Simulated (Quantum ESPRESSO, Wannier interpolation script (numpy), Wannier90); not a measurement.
# Os: Hall response under strain, part 2 of 2

How sensitive is the Hall response of Os to the lattice?

Quantum ESPRESSO and Wannier90; PBE, plane waves, spinors with spin–orbit coupling; Wannier interpolation.

So far. Step 6 (Berry-phase sums): On the meshes from coarse to fine the spin Hall component z:xy at 300 K reads -62, -55 and -63 (hbar/e) S/cm. The last step changes it by about 13 %, so the sum is not converged. Step 7 (Self-consistent run, Quantum ESPRESSO): The run, held to time reversal, converged; its Fermi energy lies at 28.50 eV on this program's zero.

## (9) Berry-phase sums

Level of this step: Wannier interpolation of PBE plane-wave DFT on spinors with spin-orbit coupling, PseudoDojo norm-conserving fully relativistic potentials; rigid bands, intrinsic parts (Wannier interpolation script (numpy)).

The same sums are made on Wannier90's model.

berry.in reads:

```
seed = w
model = wannier90
reduce_mesh = true
fermi_energy = 28.49794
temperature = 300
threads = 4
electrons = 16
meshes = 30 30 15  60 60 30  96 96 48
outer_window = 16.58 73.56
frozen_window = 16.58 31.5
l_leaves_out = 2 5  # p shells of the metals
broadening = 0.05
```

Launch:

```bash
$ python berry.py berry.in
```

Log:

```text
Wannier interpolation of Berry-phase quantities

 bands 74, functions 36, k-points 108 (6 6 3), neighbours 8
 states in the outer window: 66 to 72; frozen: 18 to 24
 subspace: Omega_I = 30.4415 A^2 [...]; least singular value of the projections 5.40e-02; [...]; share on the trial orbitals 0.9850
 total spread 52.2072 A^2
   n      centre (A)                     spread (A^2)
   1    0.0000    1.5463    1.0579     2.0009
   2    0.0000    1.5463    1.0579     2.0009
   3    0.0000    1.5463    1.0579     2.2187
   4    0.0000    1.5463    1.0579     2.2187
   5    0.0000    1.5827    1.0579     2.1690
   6    0.0000    1.5827    1.0579     2.1690
[...]
sums are averaged over 48 operations of the point group (24 with time reversal)
 Fermi level of the model for 16 electrons at 300 K: 28.3499 eV (-148 meV from the typed one)
 model ready after 7 s

 anomalous Hall conductivity at the Fermi level (S/cm)
   mesh            T = 0: yz          zx          xy    |  T: yz          zx          xy       seconds   points summed
   30   30   15          0.0         0.0         0.0  |         0.0         0.0         0.0      11.0     13500
   60   60   30          0.0         0.0         0.0  |         0.0         0.0         0.0       7.3      9072
   96   96   48          0.0         0.0         0.0  |         0.0         0.0         0.0      23.0     29160
 mesh 30 30 15: spin Hall z:xy x:yz y:zx     -72.9    -238.3    -119.2; orbital    4074.0    4750.8    4280.8; Nernst   0.000   0.000   0.000
 mesh 60 60 30: spin Hall z:xy x:yz y:zx     -66.7    -227.9    -112.4; orbital    4055.9    4739.1    4261.3; Nernst   0.000   0.000   0.000
 mesh 96 96 48: spin Hall z:xy x:yz y:zx     -74.6    -230.7    -130.8; orbital    4052.2    4741.8    4267.6; Nernst   0.000   0.000   0.000
 largest part removed by the averaging on the shifted mesh 30 30 15 (noise of model and mesh): ahc 0, shc 8, ohc 27

 at the Fermi level, T = 300 K: states below 16.001, density of states 1.119 /eV a cell
[...]
plasma energies xx yy zz (eV):    8.215    8.215    9.616
[...]
spin Hall conductivity ((hbar/e) S/cm); rows current, columns field
   x         0.0        0.0        0.0
             0.0        0.0     -230.7
             0.0      130.8        0.0
   y         0.0        0.0      230.7
             0.0        0.0        0.0
          -130.8        0.0        0.0
   z         0.0      -74.6        0.0
            74.6        0.0        0.0
             0.0        0.0        0.0
 orbital (atom-centred) Hall conductivity ((hbar/e) S/cm); rows current, columns field
   x         0.0        0.0        0.0
             0.0        0.0     4741.8
             0.0    -4267.6        0.0
   y         0.0        0.0    -4741.8
             0.0        0.0        0.0
          4267.6        0.0        0.0
   z         0.0     4052.2        0.0
         -4052.2        0.0        0.0
             0.0        0.0        0.0
[...]
done after 49 s
```

Elapsed: 49 s, on 4 threads of Arm Neoverse V1, shared host; peak memory 0.49 GiB.

Counting electrons on the dense mesh moves the Fermi energy by -148 meV from the typed one; the mesh and smearing of the self-consistent run and the miss of the model all enter. All sums of the script use the moved value.

The model follows the run's bands within 1.5 eV of the Fermi energy to 32 meV r.m.s. and 290 meV at worst, inside the 50 and 400 meV that were set as limits.

On the meshes from coarse to fine the spin Hall component z:xy at 300 K reads -73, -67 and -75 (hbar/e) S/cm. The last step changes it by about 11 %, so the sum is not converged.

## (10) The other members

The remaining members follow the same steps, on meshes that follow the cell. Their meshes and the values on the three meshes of the zone sum are listed; a run whose values don't stand shows the reason.

```csv
run,SCF mesh,Wannier mesh,finest sum,spin Hall value on the three meshes
volume strain -0.030,9×9×5,6×6×3,90×90×45,"-67, -60, -69"
volume strain +0.030,9×9×5,6×6×3,90×90×45,"-57, -49, -57"
volume strain +0.060,9×9×5,6×6×3,90×90×45,"-52, -44, -51"
```

## (11) Trends

```csv
run,spin Hall conductivity ((hbar/e) S/cm),"miss along the path near the Fermi energy, r.m.s. (eV)",core-minutes
unstrained,-63,0.0224,17
volume strain -0.060,-75,0.0317,15
volume strain -0.030,-69,0.0289,15
volume strain +0.030,-57,0.0207,17
volume strain +0.060,-51,0.0189,17
```

The runs together, line y:zx. Spin Hall conductivity, y:zx against shift of the Fermi energy, zero at the neutral filling; values in (hbar/e) S/cm:

```csv
shift of the Fermi energy (eV),unstrained,volume strain -0.060,volume strain -0.030,volume strain +0.030,volume strain +0.060
-1.50,-347,-288,-314,-362,-388
-1.40,-305,-246,-271,-330,-338
-1.25,-224,-164,-209,-255,-282
-1.15,-119,-38.1,-116,-181,-221
-1.00,52,51.5,49.4,26.8,-16
-0.90,7.8,-59.6,-28.7,34.3,43.7
-0.80,-114,-144,-129,-79.4,-44.9
-0.65,-162,-174,-172,-158,-148
-0.55,-164,-171,-169,-160,-153
-0.40,-153,-165,-163,-150,-147
-0.30,-149,-157,-156,-145,-138
-0.20,-143,-158,-154,-134,-125
-0.05,-129,-144,-140,-119,-110
0.00,-117,-131,-127,-108,-99.5
0.05,-115,-133,-128,-105,-94
0.20,-95.7,-118,-111,-79.9,-64.4
0.30,-46.6,-87.4,-70,-22,1.9
0.40,33.2,-37.6,-5.8,71.1,109
0.55,210,105,155,252,287
0.65,278,212,246,311,349
0.80,359,289,321,415,499
0.90,488,337,396,589,638
1.00,607,454,561,607,605
1.15,531,566,544,538,595
1.25,517,498,483,600,685
1.40,635,463,556,711,791
1.50,699,531,623,786,896
```

The three components z:xy, x:yz and y:zx, in (ħ/e) S/cm:

```csv
run,z:xy,x:yz,y:zx
unstrained,-63,-220,-117
volume strain -0.060,-75,-231,-131
volume strain -0.030,-69,-228,-127
volume strain +0.030,-57,-214,-108
volume strain +0.060,-51,-207,-100
```

## (12) What came out

* spin Hall conductivity z:xy, unstrained: -63 (hbar/e) S/cm
* spin Hall conductivity z:xy, volume strain -0.060: -75 (hbar/e) S/cm
* spin Hall conductivity z:xy, volume strain -0.030: -69 (hbar/e) S/cm
* spin Hall conductivity z:xy, volume strain +0.030: -57 (hbar/e) S/cm
* spin Hall conductivity z:xy, volume strain +0.060: -51 (hbar/e) S/cm

What this shows: The component that moves most, y:zx, spans -131 to -100 (ħ/e) S/cm over the 5 runs whose values stand, and z:xy spans -75 to -51. Atoms moved with the cell and were not relaxed. The core-minutes count the non-self-consistent and interface steps too, which are shown for the first run alone, but not the run along the path. Only the intrinsic part is computed; wherever there are carriers, scattering adds side-jump and skew parts of either sign.

[Logs and program files are shortened in this print: banners, set-up blocks, solver, clock and traceback lines can be left out without a mark of their own.]

[Logs are printed without paths, hosts, clocks, repeated set-up lines and the standing remarks that a program may print on its own settings, such as how far it seeks lower states.]

[Hosts, paths, dates, database ids (printed as entryN), source tags and the programs' standing remarks are cut or masked in the printed files.]

[Where a cell is said to come from a database of computed structures, the database is the Materials Project.]

[Lattice constants of own cells that a recipe calls measured were typed without a cited source.]

[This study's Quantum ESPRESSO runs used version 7.5.]
